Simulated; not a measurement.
# AlN (P6_3mc): Si_Al, q = −1

One charge state (−1) of a substitutional impurity in AlN (P6_3mc), run in a cell of 72 host atoms with 1 Al taken out and 1 Si put in.

Program: an electronic-structure code. Level of theory: plane-wave PAW DFT, r2SCAN and HSE06; relaxation and single points of a defect supercell at fixed charge in a uniform background. Results are calculated unless marked as measured.

### Step 1. Starting point

The cell holds 72 atoms: 35 Al, 36 N and 1 Si. Its edges and angles: a = 9.320 Å, b = 9.320 Å, c = 9.956 Å, α = 90.0°, β = 90.0°, γ = 120.0°. It derives from AlN (space group P6_3mc). Nearest the centre at fractional (0.444, 0.556, 0.500): Si34 at 0.00 Å, N11 at 1.89 Å, N43 at 1.89 Å, N35 at 1.89 Å, N40 at 1.90 Å, Al9 at 3.07 Å, Al13 at 3.07 Å, Al41 at 3.07 Å. The cell carries charge −1.

Coordinates:

```xyz
72
Lattice="9.3196 0.0000 0.0000 -4.6598 8.0710 0.0000 0.0000 0.0000 9.9565" Properties=species:S:1:pos:R:3 pbc="T T T"
Al    1.5533    0.8968    2.4852
Al    0.0000    1.7936    4.9743
N     1.5533    0.8968    4.3848
N     0.0000    1.7936    1.8957
Al    1.5533    0.8968    7.4634
Al    0.0000    1.7936    9.9525
N     1.5533    0.8968    9.3631
N     0.0000    1.7936    6.8739
Al    0.0000    3.5871    2.4852
Al   -1.5533    4.4839    4.9743
N     0.0000    3.5871    4.3848
N    -1.5533    4.4839    1.8957
Al    0.0000    3.5871    7.4634
Al   -1.5533    4.4839    9.9525
N     0.0000    3.5871    9.3631
N    -1.5533    4.4839    6.8739
Al   -1.5533    6.2774    2.4852
Al   -3.1065    7.1742    4.9743
N    -1.5533    6.2774    4.3848
N    -3.1065    7.1742    1.8957
Al   -1.5533    6.2774    7.4634
Al   -3.1065    7.1742    9.9525
N    -1.5533    6.2774    9.3631
N    -3.1065    7.1742    6.8739
Al    4.6598    0.8968    2.4852
Al    3.1065    1.7936    4.9743
N     4.6598    0.8968    4.3848
N     3.1065    1.7936    1.8957
Al    4.6598    0.8968    7.4634
Al    3.1065    1.7936    9.9525
N     4.6598    0.8968    9.3631
N     3.1065    1.7936    6.8739
Al    3.1065    3.5871    2.4852
Si    1.5533    4.4839    4.9743
N     3.1065    3.5871    4.3848
N     1.5533    4.4839    1.8957
Al    3.1065    3.5871    7.4634
Al    1.5533    4.4839    9.9525
N     3.1065    3.5871    9.3631
N     1.5533    4.4839    6.8739
Al    1.5533    6.2774    2.4852
Al    0.0000    7.1742    4.9743
N     1.5533    6.2774    4.3848
N     0.0000    7.1742    1.8957
Al    1.5533    6.2774    7.4634
Al    0.0000    7.1742    9.9525
N     1.5533    6.2774    9.3631
N     0.0000    7.1742    6.8739
Al    7.7663    0.8968    2.4852
Al    6.2130    1.7936    4.9743
N     7.7663    0.8968    4.3848
N     6.2130    1.7936    1.8957
Al    7.7663    0.8968    7.4634
Al    6.2130    1.7936    9.9525
N     7.7663    0.8968    9.3631
N     6.2130    1.7936    6.8739
Al    6.2130    3.5871    2.4852
Al    4.6598    4.4839    4.9743
N     6.2130    3.5871    4.3848
N     4.6598    4.4839    1.8957
Al    6.2130    3.5871    7.4634
Al    4.6598    4.4839    9.9525
N     6.2130    3.5871    9.3631
N     4.6598    4.4839    6.8739
Al    4.6598    6.2774    2.4852
Al    3.1065    7.1742    4.9743
N     4.6598    6.2774    4.3848
N     3.1065    7.1742    1.8957
Al    4.6598    6.2774    7.4634
Al    3.1065    7.1742    9.9525
N     4.6598    6.2774    9.3631
N     3.1065    7.1742    6.8739
```

Screening for the image-charge correction: ε∞ = (4.49, 4.49, 4.72), ε0 = (8.15, 8.15, 9.65), computed on the host (DFPT, PBEsol, on the r2SCAN cell), and a cell off the functional's own equilibrium shifts the ionic part.

The cell's shortest repeat is 9.3 Å.

### Step 2. Geometry, r2SCAN

Random displacements of about 0.05 Å break the site symmetry at the start, so that the relaxation can reach a distorted minimum if there is one. Forces are taken at one point at (¼, ¼, ¼). The cell holds 1 electron more than the neutral one, with a uniform background that keeps it neutral on the whole.

The input, qm1.relax/input.yaml:

```yaml
crystal:
  lattice:
    - [3.10652185, 3.0e-08, 0.0]
    - [-1.55326095, 2.69032682, 0.0]
    - [0.0, 0.0, 4.97823886]
  atoms:
    - { symbol: Al, position: [0.666667, 0.333333, 0.499203] }
    - { symbol: Al, position: [0.333333, 0.666667, 0.999203] }
    - { symbol: "N", position: [0.666667, 0.333333, 0.880797] }
    - { symbol: "N", position: [0.333333, 0.666667, 0.380797] }
  supercell: [3, 3, 2]
  defects: [{ substitution: { at: 33, symbol: Si } }]
total_charge: -1
basis:
  ecutwfc: 500
  xc_grid: 2
hamiltonian:
  xc: r2scan
  pseudopotentials: { kind: paw, paw: { folder: soft_1 } }
kpoints:
  mp_grid: { grid: [1, 1, 1], shift: [0.25, 0.25, 0.25] }
scf:
  occupations: { method: fixed }
  max_iter: 100
output:
  forces: true
  charged_corrections:
    epsilon: [4.49, 4.49, 4.72]
    static_epsilon: [8.15, 8.15, 9.65]
    defect_position: [0.444444, 0.555556, 0.499602]
relax:
  f_tol: 0.02
  max_steps: 60
  random_displacement: { amplitude: 0.05, seed: 8629 }
checkpoint:
  write: "../qm1.relax.run"
  compress: false
  write_wavefunctions: true
  write_every: 100000
```

On the command line:

```bash
dft run input.yaml --threads 8 --pin off --max-ram 18841MiB --backend cpu --events-out ev --progress --plain --runs-dir out
```

Numbers of over 12 decimals in the logs are rounded to 6 here.

The log of the run:

```text
[... repeated set-up lines and file paths are left out, and long positions are rounded to six places ...]
Engine: dft, aarch64-unknown-linux-gnu
Pseudopotentials: kind: paw
Pseudopotential: Al, paw, valence charge 3, recommended cutoff 500 eV (meta_gga), soft_1/Al.paw
Pseudopotential: N, paw, valence charge 5, recommended cutoff 500 eV (meta_gga), soft_1/N.paw
Pseudopotential: Si, paw, valence charge 4, recommended cutoff 500 eV (meta_gga), soft_1/Si.paw
Functional definition: r2SCAN
  parameter k0 = 0.174
  parameter k1 = 0.065
  parameter a1 = 4.9479
  exchange = r2scan_x(k0 = k0, k1 = k1, a1 = a1)
  correlation = r2scan_c
Crystal: 72 atoms, lattice volume = 748.907 Å³
Basis set: ecut = 500 eV, 18913 PW (Γ), exchange–correlation on 144×144×150 points (8 copies of the dense FFT grid, shifted against one another)
Bands: 217, of which v1, the nominal top of the filled ones, is band 145 counted from 1 (144 counted from 0)
Symmetry: 1 space group operations
k-points: 1
Non-local potential: Al, projectors of the file, l = 0: 2, l = 1: 2, l = 2: 1
Non-local potential: N, projectors of the file, l = 0: 2, l = 1: 2, l = 2: 1
Non-local potential: Si, projectors of the file, l = 0: 2, l = 1: 2, l = 2: 1
PAW form: soft (Blöchl's): semilocal exchange-correlation on the pseudo side does not see the compensation charge
PAW frozen core: Al, regenerated for the run's functional (the file was generated under x = pbe(κ = 0.804, μ = 0.219515), c = pbe(β = 0.066725))
PAW frozen core: N, regenerated for the run's functional (the file was generated under x = pbe(κ = 0.804, μ = 0.219515), c = pbe(β = 0.066725))
PAW frozen core: Si, regenerated for the run's functional (the file was generated under x = pbe(κ = 0.804, μ = 0.219515), c = pbe(β = 0.066725))
PAW one-centre angular grid: Al, 302 points (default); XC on 160 Gauss nodes
PAW one-centre angular grid: N, 302 points (default); XC on 160 Gauss nodes
PAW one-centre angular grid: Si, 302 points (default); XC on 160 Gauss nodes
Initial density: superposition of atomic densities (chi_scale 0.1, normalization cell, long waves kept (reshape's long-wave potential 0.03 eV rms))
Initial wavefunctions: pseudopotential atomic-orbital guess
Functional: x = r2scan, c = r2scan; τ floored in thin density (d = 2e-4 eV/Å³)
SCF iter   1: F=—  HF=-33540.857148 eV  |F-HF|=—  |Δ(HF+E_count)|=         —  Δρ=1.31e-1  dr2=1.61e2  dr2_τ=1.91e1  ethr=3.10e-3  ⟨swp⟩=4.0  Hψ=685  notcnv=0  defer=68
preconditioner: auto → Resta (q_TF=auto, 2.329 Å⁻¹)  ε∞=3.3  [insulator: Δε(μ)=0.660 eV  Ē_g=15.204 eV  n_scr=156 (ndim 8)  ℏωp=23.1 eV  f_vac=0.000  ε∞_Penn≈3.3]
SCF iter   2: F=—  HF=-33502.213624 eV  |F-HF|=—  |Δ(HF+E_count)|=    3.86e1  Δρ=4.67e-2  dr2=1.07e1  dr2_τ=3.69e0  ethr=3.10e-3  ⟨swp⟩=4.0  Hψ=489  notcnv=0  defer=67
SCF iter   3: F=—  HF=-33505.823013 eV  |F-HF|=—  |Δ(HF+E_count)|=    3.61e0  Δρ=2.44e-2  dr2=2.86e0  dr2_τ=1.52e-1  ethr=3.10e-3  ⟨swp⟩=3.0  Hψ=339  notcnv=0  defer=67
SCF iter   4: F=—  HF=-33506.326853 eV  |F-HF|=—  |Δ(HF+E_count)|=   5.04e-1  Δρ=9.37e-3  dr2=1.71e0  dr2_τ=4.68e-2  ethr=9.87e-4  ⟨swp⟩=4.0  Hψ=303  notcnv=0  defer=70
SCF iter   5: F=—  HF=-33506.159955 eV  |F-HF|=—  |Δ(HF+E_count)|=   1.67e-1  Δρ=2.57e-3  dr2=8.17e-2  dr2_τ=3.63e-3  ethr=5.91e-4  ⟨swp⟩=3.0  Hψ=229  notcnv=0  defer=70
SCF iter   6: F=—  HF=-33506.157896 eV  |F-HF|=—  |Δ(HF+E_count)|=   2.06e-3  Δρ=1.21e-3  dr2=2.03e-2  dr2_τ=6.28e-4  ethr=2.82e-5  ⟨swp⟩=4.0  Hψ=264  notcnv=0  defer=70
SCF iter   7: F=—  HF=-33506.157194 eV  |F-HF|=—  |Δ(HF+E_count)|=   7.02e-4  Δρ=4.84e-4  dr2=1.80e-3  dr2_τ=1.10e-4  ethr=6.99e-6  ⟨swp⟩=3.0  Hψ=155  notcnv=0  defer=70
SCF iter   8: F=—  HF=-33506.157125 eV  |F-HF|=—  |Δ(HF+E_count)|=   6.87e-5  Δρ=1.84e-4  dr2=4.22e-4  dr2_τ=2.29e-5  ethr=6.19e-7  ⟨swp⟩=2.0  Hψ=328  notcnv=0  defer=70
SCF iter   9: F=—  HF=-33506.157143 eV  |F-HF|=—  |Δ(HF+E_count)|=   1.78e-5  Δρ=4.78e-5  dr2=2.29e-5  dr2_τ=1.37e-6  ethr=1.45e-7  ⟨swp⟩=2.0  Hψ=259  notcnv=0  defer=70
SCF iter  10: F=—  HF=-33506.157145 eV  |F-HF|=—  |Δ(HF+E_count)|=   2.08e-6  Δρ=2.82e-5  dr2=1.15e-5  dr2_τ=3.46e-7  ethr=3.45e-9  ⟨swp⟩=4.0  Hψ=512  notcnv=0
SCF iter  11: F=-33506.157145 eV  HF=-33506.157145 eV  |F-HF|=6.80e-7  |Δ(HF+E_count)|=   1.09e-7  Δρ=9.58e-6  dr2=1.57e-6  dr2_τ=3.29e-8  ethr=3.45e-9  ⟨swp⟩=4.0  Hψ=512  notcnv=0
SCF 1 converged in 11 iterations: F = -33506.157145 eV  dr2 = 1.57e-6
  greatest PAW one-centre occupation: 0.805 electrons in one spin orbital (limit 2), on the N atom at site 42 (counted from 0), in its partial waves of l = 0
relax step   1: F+E_penalty+E_count = -33506.15714451 eV  Δ(F+E_penalty+E_count) = +0.000e0 eV  max|allowed force component| = 1.680e0 eV/Å  Δτ_max = 0.0000 Å  (11 SCF iters, dr2 threshold 1.00e-5 eV, accepted)
[... the SCF cycles and remarks between the steps are left out from here to the last step ...]
relax step   2: F+E_penalty+E_count = -33507.54402725 eV  Δ(F+E_penalty+E_count) = -1.387e0 eV  max|allowed force component| = 9.776e-1 eV/Å  Δτ_max = 0.0602 Å  (6 SCF iters, dr2 threshold 1.00e-4 eV, accepted)
relax step   3: F+E_penalty+E_count = -33508.49047313 eV  Δ(F+E_penalty+E_count) = -9.464e-1 eV  max|allowed force component| = 1.576e0 eV/Å  Δτ_max = 0.2000 Å  (6 SCF iters, dr2 threshold 5.97e-5 eV, accepted)
relax step   4: F+E_penalty+E_count = -33509.11828448 eV  Δ(F+E_penalty+E_count) = -6.278e-1 eV  max|allowed force component| = 1.631e0 eV/Å  Δτ_max = 0.1951 Å  (6 SCF iters, dr2 threshold 1.00e-4 eV, accepted)
relax step   5: F+E_penalty+E_count = -33509.06926996 eV  Δ(F+E_penalty+E_count) = +4.901e-2 eV  max|allowed force component| = 2.283e0 eV/Å  Δτ_max = 0.1466 Å  (6 SCF iters, dr2 threshold 1.00e-4 eV, rejected (line search))
relax step   6: F+E_penalty+E_count = -33509.58697949 eV  Δ(F+E_penalty+E_count) = -4.687e-1 eV  max|allowed force component| = 8.570e-1 eV/Å  Δτ_max = 0.0703 Å  (8 SCF iters, accepted)
relax step   7: F+E_penalty+E_count = -33509.76286461 eV  Δ(F+E_penalty+E_count) = -1.759e-1 eV  max|allowed force component| = 4.049e-1 eV/Å  Δτ_max = 0.1000 Å  (6 SCF iters, dr2 threshold 1.00e-4 eV, accepted)
relax step   8: F+E_penalty+E_count = -33509.81031179 eV  Δ(F+E_penalty+E_count) = -4.745e-2 eV  max|allowed force component| = 2.718e-1 eV/Å  Δτ_max = 0.0543 Å  (5 SCF iters, dr2 threshold 3.66e-5 eV, accepted)
relax step   9: F+E_penalty+E_count = -33509.83828743 eV  Δ(F+E_penalty+E_count) = -2.798e-2 eV  max|allowed force component| = 2.233e-1 eV/Å  Δτ_max = 0.0501 Å  (5 SCF iters, dr2 threshold 1.65e-5 eV, accepted)
relax step  10: F+E_penalty+E_count = -33509.86534824 eV  Δ(F+E_penalty+E_count) = -2.706e-2 eV  max|allowed force component| = 2.025e-1 eV/Å  Δτ_max = 0.0780 Å  (5 SCF iters, dr2 threshold 2.25e-5 eV, accepted)
relax step  11: F+E_penalty+E_count = -33509.56034477 eV  Δ(F+E_penalty+E_count) = +3.050e-1 eV  max|allowed force component| = 1.537e0 eV/Å  Δτ_max = 0.0744 Å  (6 SCF iters, dr2 threshold 2.77e-5 eV, rejected (line search))
relax step  12: F+E_penalty+E_count = -33509.87547177 eV  Δ(F+E_penalty+E_count) = -1.012e-2 eV  max|allowed force component| = 6.570e-2 eV/Å  Δτ_max = 0.0372 Å  (7 SCF iters, accepted)
relax step  13: F+E_penalty+E_count = -33509.87625412 eV  Δ(F+E_penalty+E_count) = -7.824e-4 eV  max|allowed force component| = 3.820e-2 eV/Å  Δτ_max = 0.0076 Å  (5 SCF iters, dr2 threshold 4.54e-7 eV, accepted)
SCF iter   1: F=—  HF=-33509.877035 eV  |F-HF|=—  |Δ(HF+E_count)|=         —  Δρ=1.45e-4  dr2=2.12e-4  dr2_τ=5.88e-4  ethr=5.35e-7  ⟨swp⟩=4.0  Hψ=422  notcnv=0  defer=70
SCF iter   2: F=—  HF=-33509.876994 eV  |F-HF|=—  |Δ(HF+E_count)|=   4.16e-5  Δρ=7.74e-5  dr2=5.29e-5  dr2_τ=1.02e-6  ethr=7.31e-8  ⟨swp⟩=2.0  Hψ=334  notcnv=0  defer=66
SCF iter   3: F=—  HF=-33509.876464 eV  |F-HF|=—  |Δ(HF+E_count)|=   5.30e-4  Δρ=2.13e-5  dr2=2.70e-6  dr2_τ=6.51e-7  ethr=1.83e-8  ⟨swp⟩=2.0  Hψ=290  notcnv=0  defer=66
SCF iter   4: F=—  HF=-33509.876464 eV  |F-HF|=—  |Δ(HF+E_count)|=   1.09e-7  Δρ=6.83e-6  dr2=2.44e-7  dr2_τ=2.25e-8  ethr=9.30e-10  ⟨swp⟩=2.0  Hψ=293  notcnv=0  defer=66
SCF iter   5: F=-33509.876464 eV  HF=-33509.876464 eV  |F-HF|=3.97e-9  |Δ(HF+E_count)|=   9.96e-8  Δρ=1.67e-6  dr2=2.15e-8  dr2_τ=2.48e-9  ethr=3.45e-11  ⟨swp⟩=4.0  Hψ=620  notcnv=0
SCF 14 converged in 5 iterations: F = -33509.876464 eV  dr2 = 2.15e-8
relax step  14: F+E_penalty+E_count = -33509.87646364 eV  Δ(F+E_penalty+E_count) = -2.095e-4 eV  max|allowed force component| = 1.139e-2 eV/Å  Δτ_max = 0.0024 Å  (5 SCF iters, accepted)
NSCF: frozen V_eff on 1 k-points
the band table was solved once a step of the walk had ended and its energy, with any forces and stress, was formed, with the checks that follow a solve (1194 applications of the Hamiltonian). They found nothing against the state; [...]
iter 1 solved again at ethr=7.41e-12 eV; its pass at ethr=3.10e-3 eV (dr2=2.15e-8 eV) is discarded
SCF iter   1: F=—  HF=-33509.876464 eV  |F-HF|=—  |Δ(HF+E_count)|=         —  Δρ=1.67e-6  dr2=2.15e-8  dr2_τ=2.48e-9  ethr=7.41e-12  ⟨swp⟩=1.0  Hψ=604  notcnv=0
SCF iter   2: F=-33509.876464 eV  HF=-33509.876464 eV  |F-HF|=1.72e-9  |Δ(HF+E_count)|=  2.91e-11  Δρ=8.63e-7  dr2=5.52e-9  dr2_τ=3.60e-10  ethr=7.41e-12  ⟨swp⟩=3.0  Hψ=476  notcnv=0
SCF 15 converged in 2 iterations: F = -33509.876464 eV  dr2 = 5.52e-9
NSCF: frozen V_eff on 1 k-points
the band table was solved once a step of the walk had ended and its energy, with any forces and stress, was formed, with the checks that follow a solve (786 applications of the Hamiltonian). They found nothing against the state; [...]
SCF converged after 2 iterations
Free energy (F): -33509.876464 eV
Harris-Foulkes:  -33509.876464 eV  (|F-HF|=1.72e-9)
Internal energy: -33509.876464 eV  (E = F + TS)
E sigma→0 (E₀):  -33509.876464 eV
Fermi energy:    10.266809 eV
--- Per-component energies (eV) ---
  E_band       = 423.014581
  E_kinetic    = 5716.450150
  E_local      = -7589.626689  (includes V_loc(G=0)·N_el)
  E_nonlocal   = 1585.187981
  E_hartree    = 2823.834268
  E_xc         = -3495.371532
  E_vxc        = -4279.740030  (∫ρ·V_xc dr)
  E_paw        = -21823.781099  (= ΣΔE_a)
  E_vpaw       = -885.222203  (= ΣTr[D̂ρ^β])
  E_aug_tail   = 0.000434  (compensation charges beyond the density's cutoff)
  E_vtau       = 228.296436  (kinetic-family band-sum trace: ∫τ·v_τ [+ j·A + Jᵃ·Aᵃ] dr)
  E_ewald      = -10723.325426
  E_core_change = -3.244549  (= ΣΔE_core)
  E_smearing   = -0.000000  (= −TS)
  E_closure    = 0.000000  (closes the sum)
  E_deformation_potential = -17.244531  (in the stress; not in F)
  Σ components = -33509.876464   (vs F -33509.876464, Δ=0.00e0)
--- Forces (eV/Å), atoms counted from 1 ---
  atom   1  Al     0.00177466     0.00021826    -0.00323162
  atom   2  Al     0.00142729     0.00124609     0.00085770
  [... 6 atoms left out ...]
  atom   9  Al    -0.00464633     0.00062292    -0.00242535
  [... 1 atom left out ...]
  atom  11  N     -0.00303806    -0.00237505     0.00050232
  [... 1 atom left out ...]
  atom  13  Al     0.00101563    -0.00127181     0.00169250
  [... 19 atoms left out ...]
  atom  33  Al     0.00040028    -0.00203427     0.00153939
  atom  34  Si    -0.00231428     0.00191873     0.00917902
  atom  35  N     -0.00066734    -0.00124406     0.00570122
  [... 4 atoms left out ...]
  atom  40  N      0.00217759     0.00251672    -0.00438140
  atom  41  Al    -0.00152280     0.00063116    -0.00241013
  [... 1 atom left out ...]
  atom  43  N      0.00116986    -0.00291431     0.00141238
  [... 1 atom left out ...]
  atom  45  Al     0.00095677    -0.00498975    -0.00145352
  [... 27 atoms left out ...]
  max |Σ_I F_I| component: 3.06e-2 eV/Å
--- Charged-cell corrections in eV (Makov–Payne, q = -1.000 e, ε = [8.150, 8.150, 9.650]) ---
  F (periodic)     = -33509.876464  (uncorrected; the corrections below are reported, never added to it)
  E_corr1          = +0.262777  (monopole, q²α_M/2ε̄L, of the cell on which ε is isotropic)
  F Makov-Payne    = -33509.613686  (F + E_corr1; no measured alignment; for a localised charge, not one spread in a band: unchecked)
  no potential alignment in this run, which stands beside a crystal: run the host's input off dft write-host-input, and read the two finished runs by dft place-levels (neither reads a slab, a wire or a sheet, whose cell leaves a vacuum)
--- Band table (eV) ---
  k-point 0: bands = ["-8.8882", "-8.5876", "-8.4778", "-8.3647", [... 209 left out ...] "17.7987", "17.8320", "17.9127", "18.1537"]
--- Relaxed structure (14 steps of the walk, 12 accepted, 0 SCFs on fresh bases) ---
  F+E_penalty+E_count = -33509.87646364 eV   max|allowed force component| = 1.139e-2 eV/Å
  atoms:
    - { symbol: Al, position: [0.221223, 0.108885, 0.246624] }
    - { symbol: Al, position: [0.131127, 0.228329, 0.505517] }
    [... 6 atoms left out ...]
    - { symbol: Al, position: [0.224682, 0.448454, 0.246008] }
    [... 1 atom left out ...]
    - { symbol: N, position: [0.226066, 0.456760, 0.433787] }
    [... 1 atom left out ...]
    - { symbol: Al, position: [0.219064, 0.440757, 0.752118] }
    [... 19 atoms left out ...]
    - { symbol: Al, position: [0.557245, 0.448189, 0.245786] }
    - { symbol: Si, position: [0.404832, 0.476256, 0.519231] }
    - { symbol: N, position: [0.563841, 0.455975, 0.433289] }
    [... 4 atoms left out ...]
    - { symbol: N, position: [0.444472, 0.555377, 0.689961] }
    - { symbol: Al, position: [0.555873, 0.778295, 0.256871] }
    [... 1 atom left out ...]
    - { symbol: N, position: [0.559847, 0.786602, 0.441825] }
    [... 1 atom left out ...]
    - { symbol: Al, position: [0.556257, 0.779145, 0.744840] }
    [... 27 atoms left out ...]
```

Run time: 74 s. Hardware: 8 threads of Arm Neoverse V2, shared host; peak memory 1.7 GiB; 8.9 min of CPU time.

The steps of the relaxation:

```
step  energy less that of the first step (eV)  largest force component (eV/Å)
   1                                   0.0000                          1.6801
   2                                  -1.3869                          0.9776
   3                                  -2.3333                          1.5763
   4                                  -2.9611                          1.6310
   5                                  -2.9121                          2.2828
   6                                  -3.4298                          0.8570
   7                                  -3.6057                          0.4049
   8                                  -3.6532                          0.2718
   9                                  -3.6811                          0.2233
  10                                  -3.7082                          0.2025
  11                                  -3.4032                          1.5365
  12                                  -3.7183                          0.0657
  13                                  -3.7191                          0.0382
  14                                  -3.7193                          0.0114
```

Relaxation steps 5, 11 were tried and not accepted.

The atoms that moved most (Å, from the sites as typed, ahead of the random displacement, the mean shift of all atoms taken out):

```
atom      dx      dy      dz  length
Si34   0.000  -0.637   0.190   0.665
 Al2   0.158   0.052   0.054   0.175
Al26  -0.158   0.052   0.052   0.174
  N3  -0.001  -0.110  -0.089   0.141
 N11  -0.021   0.103  -0.071   0.126
 N35   0.024   0.096  -0.076   0.125
 N27  -0.055   0.058   0.029   0.085
  N8  -0.026  -0.031   0.074   0.084
```

The largest force component ends at 0.0114 eV/Å, within the tolerance of 0.02 eV/Å. The energy fell by 3.72 eV, counted from the randomly displaced start.

Neighbours of Si34 at the end:

```
atom  distance (Å)
 N11         1.797
 N35         1.801
 N40         1.816
 Al2         2.443
Al26         2.444
 N43         2.621
Al37         2.810
Al13         2.813
```

Among the bonds that opened: N43–Si34 1.89 to 2.62 Å.

(Part 1 of 2 ends here.)

[Logs are printed without paths, hosts, clocks, repeated set-up lines and the standing remarks that a program may print on its own settings, such as how far it seeks lower states.]

[Hosts, paths, dates, database ids (printed as entryN), source tags and the programs' standing remarks are cut or masked in the printed files.]

[A defect's name tells the site on which it was built; relaxed atoms can leave that site.]

[For some hosts the program warned that the k-mesh of the response run may be too coarse for force constants and the static dielectric constant; such warnings are not shown here.]
